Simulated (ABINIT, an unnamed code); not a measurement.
## Cl (Cmce): G0W0 on several meshes in ABINIT

Aim: the GW shift of Cl (Cmce) against the k mesh.

Main program and level: ABINIT 10.8.3; PBE and many-body steps on it, plane waves.

### 1. Starting point

Symmetry: Cmce, No. 64, orthorhombic system. The conventional cell has a = 6.290 Å, b = 4.500 Å, c = 8.210 Å, α = 90.00°, β = 90.00°, γ = 90.00°. Cl has 1 Cl at 2.02 Å nearest.

The cell and positions come from the Crystallography Open Database and are kept as given unless a step says otherwise.

### 2. Empty states on the mesh, 4×4×1 mesh, 222 bands

This step: ABINIT 10.8.3; DFT, PBE, plane waves, norm-conserving pseudopotentials.

The sums over transitions need many empty states on a uniform mesh; this step solves for them.

run.abi reads:

```
acell 3*1.0 Angstrom
rprim 
  3.145000000000 -2.250000000000 0.000000000000
  3.145000000000 2.250000000000 0.000000000000
  0.000000000000 0.000000000000 8.210000000000
ntypat 1
znucl 17
natom 4
typat 1 1 1 1
xred 
  0.870000000000 0.130000000000 0.100000000000
  0.630000000000 0.370000000000 0.600000000000
  0.130000000000 0.870000000000 0.900000000000
  0.370000000000 0.630000000000 0.400000000000
pp_dirpath "pseudos"
pseudos "Cl.upf"
ecut 25
ngkpt 4 4 1
nshiftk 1
shiftk 0 0 0
kptopt 1
chksymbreak 0
iscf -2
irdden 1
istwfk *1
nband 222
nbdbuf 20
tolwfr 1e-09
nstep 60
prtvol 0
indata_prefix "in"
outdata_prefix "out"
tmpdata_prefix "tmp"
```

Started as:

```bash
$ OMP_NUM_THREADS=1 mpirun -n 4 abinit run.abi > log
```

Numbers of over 12 decimals in the logs are rounded to 6 here.

The program printed:

```text
.Version 10.8.3 of ABINIT. v10.8.2 released Aug 2026.

 Symmetries : space group Cm c a (# 64); Bravais oC (1-face-center ortho.)
[... echo of the input left out ...]
== DATASET  1 ==================================================================
-   mpi_nproc: 4, omp_nthreads: 1 (-1 if OMP is not activated)

--- !DatasetInfo
iteration_state: {dtset: 1, }
dimensions: {natom: 4, nkpt: 7, mband: 222, nsppol: 1, nspinor: 1, nspden: 1, mpw: 4689, }
cutoff_energies: {ecut:  25.0, pawecutdg:  -1.0, }
[...]
2.77136    2.78751    2.80373    2.80383    2.80993    2.82451    2.82457    2.82656
   2.83195    2.84388    2.84518    2.85232    2.85275    2.87123    2.88282    2.88811
   2.91026    2.91097    2.91229    2.95392    2.95556    3.00037
 prteigrs : prtvol=0 or 1, do not print more k-points.

== END DATASET(S) ==============================================================
================================================================================

 -outvars: echo values of variables after computation  --------
            nband         222
             nkpt           7
          spgroup          64
 [... the other variables as echoed above ...]

 Calculation completed.
```

It took 83 s on 4 MPI ranks of Intel Xeon Platinum 8488C (Sapphire Rapids), shared host; peak memory 0.46 GiB.

Numbers from this step:

- gap: 2.469 eV
- k of the valence top: 0.5, 0.5, 0
- k of the conduction bottom: 0, 0, 0
- least direct gap: 2.525 eV
- k points computed: 7
- lowest point of the top converged band, above the valence top: 75.1355 eV

On this mesh the gap is 2.469 eV.

The density comes from a self-consistent run that is not shown.

### 3. Screening, 4×4×1 mesh, 91 bands, screening to 114.3 eV

The RPA dielectric matrix is built and inverted for each q.

This step: RPA screening on PBE, plane waves, norm-conserving pseudopotentials.

run.abi, as its differences from that of step 2:

```diff
@@ -22,10 +22,11 @@
 chksymbreak 0
-iscf -2
-irdden 1
 istwfk *1
-nband 222
-nbdbuf 20
-tolwfr 1e-09
-nstep 60
-prtvol 0
+occopt 1
+irdwfk 1
+optdriver 3
+nband 91
+ecuteps 4.2
+inclvkb 2
+awtr 1
+symchi 1
 indata_prefix "in"
```

The program printed:

```text
.Version 10.8.3 of ABINIT. v10.8.2 released Aug 2026.

 Symmetries : space group Cm c a (# 64); Bravais oC (1-face-center ortho.)
[... echo of the input left out ...]
== DATASET  1 ==================================================================
-   mpi_nproc: 4, omp_nthreads: 1 (-1 if OMP is not activated)

--- !DatasetInfo
iteration_state: {dtset: 1, }
dimensions: {natom: 4, nkpt: 7, mband: 91, nsppol: 1, nspinor: 1, nspden: 1, mpw: 4689, }
cutoff_energies: {ecut:  25.0, pawecutdg:  -1.0, }
electrons: {nelect:   2.80000000E+01, charge:   0.00000000E+00, occopt:   1.00000000E+00, tsmear:   1.00000000E-02, }

 SCREENING: Calculation of the susceptibility and dielectric matrices

 Based on a program developped by R.W. Godby, V. Olevano, G. Onida, and L. Reining.
 Incorporated in ABINIT by V. Olevano, G.-M. Rignanese, and M. Torrent.
.Using double precision arithmetic ; gwpc =  8

[... cell and pseudopotentials left out ...]
--------------------------------------------------------------------------------

 ==== K-mesh for the wavefunctions ====
 Number of points in the irreducible wedge :     7
[... list of points left out ...]
 Together with  8 symmetry operations and time-reversal symmetry
 yields    16 points in the full Brillouin Zone.

 ==== Q-mesh for the screening function ====
 Number of points in the irreducible wedge :     7
[... list of points left out ...]
 Together with  8 symmetry operations and time-reversal symmetry
 yields    16 points in the full Brillouin Zone.

 setmesh: FFT mesh size selected  =    24x   24x   50
          total number of points  =        28800

 vcoul_init : cutoff-mode = AUXILIARY_FUNCTION
 q-points for optical limit:   1
     1)      0.000010    0.000020    0.000030

- screening: taking advantage of time-reversal symmetry
- Maximum band index for partially occupied states nbvw = 14
- Remaining bands to be divided among processors   nbcw = 77
- Number of bands treated by each node ~19

 Number of electrons calculated from density =   28.0000; Expected =   28.0000
 average of density, n =  0.035710
 r_s =    1.8838
 omega_plasma =   18.2284 [eV]

 calculating chi0 at frequencies [eV] :
  1    0.000000E+00    0.000000E+00
  2    0.000000E+00    1.822838E+01

--------------------------------------------------------------------------------
  q-point number  1        q = ( 0.000000, 0.000000, 0.000000) [r.l.u.]
--------------------------------------------------------------------------------
[... chi0 elements left out ...]
 For q-point:  0.000010 0.000020 0.000030
  dielectric constant =   2.6766
  dielectric constant without local fields =   3.3072

  Average fulfillment of the sum rule on Im[epsilon] for q-point    1 :     64.27  [%]
[... wings left out ...]
  q-point number  2        q = ( 0.250000, 0.000000, 0.000000) [r.l.u.]
--------------------------------------------------------------------------------
[... chi0 elements left out ...]
  Average fulfillment of the sum rule on Im[epsilon] for q-point    2 :     69.93  [%]

 [... 5 further q-points ...]
```

It took 21 s on 4 MPI ranks; peak memory 0.85 GiB; 84 s of CPU time.

This step gave:

```
ε∞ with local fields, on this mesh, along the program's q direction : 2.677
the same without local fields                                       : 3.307
plasma frequency                                                    : 18.23 eV
plane waves in the screening matrix                                 : 329
```

Local fields lower ε∞ by 19 %. On a Γ-centred mesh this coarse the value itself is usually too large, while a short band sum pulls it down.

### 4. 4×4×1

The self-energy is evaluated for the states that the input lists, and the levels follow from it, in one-shot runs by the linearised quasiparticle equation.

This step: G0W0 on PBE, plane waves, norm-conserving pseudopotentials.

run.abi, as its differences from that of step 3:

```diff
@@ -25,8 +25,17 @@
 irdwfk 1
-optdriver 3
+optdriver 4
 nband 91
+gwcalctyp 0
+ecutsigx 25
+symsigma 1
+nkptgw 2
+kptgw 
+  0.5000000000 0.5000000000 0.0000000000
+  0.0000000000 0.0000000000 0.0000000000
+bdgw 
+  13 16
+  13 16
 ecuteps 4.2
-inclvkb 2
-awtr 1
-symchi 1
+irdscr 1
+ppmodel 1
 indata_prefix "in"
```

The program printed:

```text
.Version 10.8.3 of ABINIT. v10.8.2 released Aug 2026.

 Symmetries : space group Cm c a (# 64); Bravais oC (1-face-center ortho.)
[... echo of the input left out ...]
== DATASET  1 ==================================================================
-   mpi_nproc: 4, omp_nthreads: 1 (-1 if OMP is not activated)

--- !DatasetInfo
iteration_state: {dtset: 1, }
dimensions: {natom: 4, nkpt: 7, mband: 91, nsppol: 1, nspinor: 1, nspden: 1, mpw: 4689, }
cutoff_energies: {ecut:  25.0, pawecutdg:  -1.0, }
electrons: {nelect:   2.80000000E+01, charge:   0.00000000E+00, occopt:   1.00000000E+00, tsmear:   1.00000000E-02, }

 SIGMA: Calculation of the GW corrections

 Based on a program developped by R.W. Godby, V. Olevano, G. Onida, and L. Reining.
 Incorporated in ABINIT by V. Olevano, G.-M. Rignanese, and M. Torrent.
.Using double precision arithmetic ; gwpc =  8

[... cell and pseudopotentials left out ...]
--------------------------------------------------------------------------------

 ==== K-mesh for the wavefunctions ====
 Number of points in the irreducible wedge :     7
[... list of points left out ...]
 Together with  8 symmetry operations and time-reversal symmetry
 yields    16 points in the full Brillouin Zone.

 ==== Q-mesh for screening function ====
 Number of points in the irreducible wedge :     7
[... list of points left out ...]
 Together with  8 symmetry operations and time-reversal symmetry
 yields    16 points in the full Brillouin Zone.

 vcoul_init : cutoff-mode = AUXILIARY_FUNCTION
 q-points for optical limit:   1
     1)      0.000010    0.000020    0.000030
 setmesh: FFT mesh size selected  =    36x   36x   72
          total number of points  =        93312

 Number of electrons calculated from density =   28.0000; Expected =   28.0000
 average of density, n =  0.035710
 r_s =    1.8838
 omega_plasma =   18.2284 [eV]

 === KS Band Gaps ===
  >>>> For spin  1
   Minimum direct gap =   2.5251 [eV], located at k-point      :   0.0000  0.0000  0.0000
   Fundamental gap    =   2.4691 [eV], Top of valence bands at :   0.5000  0.5000  0.0000
                                       Bottom of conduction at :   0.0000  0.0000  0.0000
 SIGMA fundamental parameters:
 PLASMON POLE MODEL  1
 number of plane-waves for SigmaX                 4675
 number of plane-waves for SigmaC and W            329
 number of plane-waves for wavefunctions          4675
 number of bands                                    91
 number of independent spin polarizations            1
 number of spinorial components                      1
 number of k-points in IBZ                           7
 number of q-points in IBZ                           7
 number of symmetry operations                       8
 number of k-points in BZ                           16
 number of q-points in BZ                           16
 number of frequencies for dSigma/dE                 9
 frequency step for dSigma/dE [eV]                0.25
 number of omega for Sigma on real axis              0
 max omega for Sigma on real axis  [eV]           0.00
 zcut for avoiding poles [eV]                     0.10

 EPSILON^-1 parameters (SCR file):
 dimension of the eps^-1 matrix on file            329
 dimension of the eps^-1 matrix used               329
 number of plane-waves for wavefunctions          4675
 number of bands                                    91
 number of q-points in IBZ                           7
 number of frequencies                               2
 number of real frequencies                          1
 number of imag frequencies                          1

 matrix elements of self-energy operator (all in [eV])

 Perturbative Calculation

--- !SelfEnergy_ee
iteration_state: {dtset: 1, }
kpoint     : [   0.500,    0.500,    0.000, ]
spin       : 1
KS_gap     :    2.546
QP_gap     :    5.843
Delta_QP_KS:    3.297
data: !SigmaeeData |
     Band     E0 <VxcDFT>   SigX SigC(E0)      Z dSigC/dE  Sig(E)    E-E0       E
       13  -1.186 -14.316 -18.732   2.746   0.792  -0.263 -15.638  -1.322  -2.508
       14  -0.824 -14.673 -19.126   2.730   0.795  -0.258 -16.043  -1.369  -2.193
       15   1.722 -14.111  -8.947  -2.743   0.797  -0.255 -12.183   1.928   3.650
       16   1.912 -14.248  -9.061  -2.717   0.795  -0.258 -12.284   1.964   3.876

--- !SelfEnergy_ee
iteration_state: {dtset: 1, }
kpoint     : [   0.000,    0.000,    0.000, ]
spin       : 1
KS_gap     :    2.525
QP_gap     :    5.745
Delta_QP_KS:    3.220
data: !SigmaeeData |
     Band     E0 <VxcDFT>   SigX SigC(E0)      Z dSigC/dE  Sig(E)    E-E0       E
       13  -0.970 -14.511 -18.996   2.730   0.795  -0.258 -15.907  -1.396  -2.366
       14  -0.880 -14.707 -19.155   2.744   0.794  -0.259 -16.060  -1.353  -2.233
       15   1.645 -13.984  -8.922  -2.723   0.798  -0.253 -12.117   1.867   3.512
       16   2.208 -14.632  -9.221  -2.838   0.791  -0.264 -12.597   2.035   4.243

== END DATASET(S) ==============================================================
================================================================================

 -outvars: echo values of variables after computation  --------
           etotal      0.0000000000E+00
            nband          91
             nkpt           7
          spgroup          64
 [... the other variables as echoed above ...]

 Calculation completed.
```

Wall time 7.8 s (4 MPI ranks); peak memory 0.84 GiB.

This step gave:

```yaml
g0w0_gap_on_the_points_computed: 5.705 eV
starting_gap_on_the_mesh: 2.469 eV
k_of_the_valence_top: 0.5, 0.5, 0
k_of_the_conduction_bottom: 0, 0, 0
z_at_the_valence_top: 0.795
z_at_the_conduction_bottom: 0.798
least_direct_g0w0_gap_on_the_computed_points: 5.745 eV
```

The gap on the mesh goes from 2.47 eV to 5.71 eV, a correction of +3.24 eV.

### 5. Empty states on the mesh, 2×2×1 mesh, 99 bands

This step: DFT, PBE, plane waves, norm-conserving pseudopotentials.

run.abi, as its differences from that of step 4:

```diff
@@ -17,3 +17,3 @@
 ecut 25
-ngkpt 4 4 1
+ngkpt 2 2 1
 nshiftk 1
@@ -22,20 +22,10 @@
 chksymbreak 0
+iscf -2
+irdden 1
 istwfk *1
-occopt 1
-irdwfk 1
-optdriver 4
-nband 91
-gwcalctyp 0
-ecutsigx 25
-symsigma 1
-nkptgw 2
-kptgw 
-  0.5000000000 0.5000000000 0.0000000000
-  0.0000000000 0.0000000000 0.0000000000
-bdgw 
-  13 16
-  13 16
-ecuteps 4.2
-irdscr 1
-ppmodel 1
+nband 99
+nbdbuf 8
+tolwfr 1e-09
+nstep 60
+prtvol 0
 indata_prefix "in"
```

The program printed:

```text
.Version 10.8.3 of ABINIT. v10.8.2 released Aug 2026.

 Symmetries : space group Cm c a (# 64); Bravais oC (1-face-center ortho.)
[... echo of the input left out ...]
== DATASET  1 ==================================================================
-   mpi_nproc: 4, omp_nthreads: 1 (-1 if OMP is not activated)
-    --> not optimal distribution: autoparal keyword recommended in input file <--

--- !DatasetInfo
iteration_state: {dtset: 1, }
dimensions: {natom: 4, nkpt: 3, mband: 99, nsppol: 1, nspinor: 1, nspden: 1, mpw: 4676, }
cutoff_energies: {ecut:  25.0, pawecutdg:  -1.0, }
[...]
1.36020    1.36871    1.38526    1.38578    1.38988    1.43786    1.46010    1.47204
   1.48100    1.53866    1.54060    1.54433    1.55707    1.56311    1.56991    1.57107
   1.58999    1.59264    1.59982
 prteigrs : prtvol=0 or 1, do not print more k-points.

== END DATASET(S) ==============================================================
================================================================================

 -outvars: echo values of variables after computation  --------
            nband          99
             nkpt           3
          spgroup          64
 [... the other variables as echoed above ...]

 Calculation completed.
```

It took 14 s on 4 MPI ranks; peak memory 0.32 GiB; 55 s of CPU time.

Numbers from this step:

| Property | Result |
| --- | --- |
| gap | 2.469 eV |
| k of the valence top | 0.5, 0.5, 0 |
| k of the conduction bottom | 0, 0, 0 |
| least direct gap | 2.525 eV |
| k points computed | 3 |
| lowest point of the top converged band, above the valence top | 39.76 eV |

On this mesh the gap is 2.469 eV.

### 6. Screening, 2×2×1 mesh, 91 bands, screening to 114.3 eV

This step: RPA screening on PBE, plane waves, norm-conserving pseudopotentials.

run.abi, as its differences from that of step 5:

```diff
@@ -22,10 +22,11 @@
 chksymbreak 0
-iscf -2
-irdden 1
 istwfk *1
-nband 99
-nbdbuf 8
-tolwfr 1e-09
-nstep 60
-prtvol 0
+occopt 1
+irdwfk 1
+optdriver 3
+nband 91
+ecuteps 4.2
+inclvkb 2
+awtr 1
+symchi 1
 indata_prefix "in"
```

The program printed:

```text
.Version 10.8.3 of ABINIT. v10.8.2 released Aug 2026.

 Symmetries : space group Cm c a (# 64); Bravais oC (1-face-center ortho.)
[... echo of the input left out ...]
== DATASET  1 ==================================================================
-   mpi_nproc: 4, omp_nthreads: 1 (-1 if OMP is not activated)

--- !DatasetInfo
iteration_state: {dtset: 1, }
dimensions: {natom: 4, nkpt: 3, mband: 91, nsppol: 1, nspinor: 1, nspden: 1, mpw: 4676, }
cutoff_energies: {ecut:  25.0, pawecutdg:  -1.0, }
electrons: {nelect:   2.80000000E+01, charge:   0.00000000E+00, occopt:   1.00000000E+00, tsmear:   1.00000000E-02, }

 SCREENING: Calculation of the susceptibility and dielectric matrices

 Based on a program developped by R.W. Godby, V. Olevano, G. Onida, and L. Reining.
 Incorporated in ABINIT by V. Olevano, G.-M. Rignanese, and M. Torrent.
.Using double precision arithmetic ; gwpc =  8

[... cell and pseudopotentials left out ...]
--------------------------------------------------------------------------------

 ==== K-mesh for the wavefunctions ====
 Number of points in the irreducible wedge :     3
[... list of points left out ...]
 Together with  8 symmetry operations and time-reversal symmetry
 yields     4 points in the full Brillouin Zone.

 ==== Q-mesh for the screening function ====
 Number of points in the irreducible wedge :     3
[... list of points left out ...]
 Together with  8 symmetry operations and time-reversal symmetry
 yields     4 points in the full Brillouin Zone.

 setmesh: FFT mesh size selected  =    24x   24x   50
          total number of points  =        28800

 vcoul_init : cutoff-mode = AUXILIARY_FUNCTION
 q-points for optical limit:   1
     1)      0.000010    0.000020    0.000030

- screening: taking advantage of time-reversal symmetry
- Maximum band index for partially occupied states nbvw = 14
- Remaining bands to be divided among processors   nbcw = 77
- Number of bands treated by each node ~19

 Number of electrons calculated from density =   28.0000; Expected =   28.0000
 average of density, n =  0.035710
 r_s =    1.8838
 omega_plasma =   18.2284 [eV]

 calculating chi0 at frequencies [eV] :
  1    0.000000E+00    0.000000E+00
  2    0.000000E+00    1.822838E+01

--------------------------------------------------------------------------------
  q-point number  1        q = ( 0.000000, 0.000000, 0.000000) [r.l.u.]
--------------------------------------------------------------------------------
[... chi0 elements left out ...]
 For q-point:  0.000010 0.000020 0.000030
  dielectric constant =   2.5834
  dielectric constant without local fields =   3.2079

  Average fulfillment of the sum rule on Im[epsilon] for q-point    1 :     64.44  [%]
[... wings left out ...]
  q-point number  2        q = ( 0.500000, 0.000000, 0.000000) [r.l.u.]
--------------------------------------------------------------------------------
[... chi0 elements left out ...]
  Average fulfillment of the sum rule on Im[epsilon] for q-point    2 :     65.12  [%]

 [... 1 further q-points ...]
```

Elapsed: 5.8 s, on 4 MPI ranks; peak memory 0.5 GiB.

This step gave:

```
ε∞ with local fields, on this mesh, along the program's q direction : 2.583
the same without local fields                                       : 3.208
plasma frequency                                                    : 18.23 eV
plane waves in the screening matrix                                 : 329
```

[end of part 1 of 2]

[Paths, hosts, dates, memory and timing lines, banners, echoed tables and standing remarks are left out of the program output.]

[Logs are printed without paths, hosts, clocks, repeated set-up lines and the standing remarks that a program may print on its own settings, such as how far it seeks lower states.]

[Runs of the session that timed out or met a known fault of the program may be left out.]

[Hosts, paths, dates, database ids (printed as entryN), source tags and the programs' standing remarks are cut or masked in the printed files.]

[G0W0 gaps are taken among the corrected bands and points alone; a level outside them can change the order at an edge.]

[Where the unnamed code stands beside ABINIT at settings called matched, ABINIT's density can come from a denser mesh and the files from another edition; pairs whose starting gaps differed by over 0.03 eV were left out, so agreement reads better than it is.]
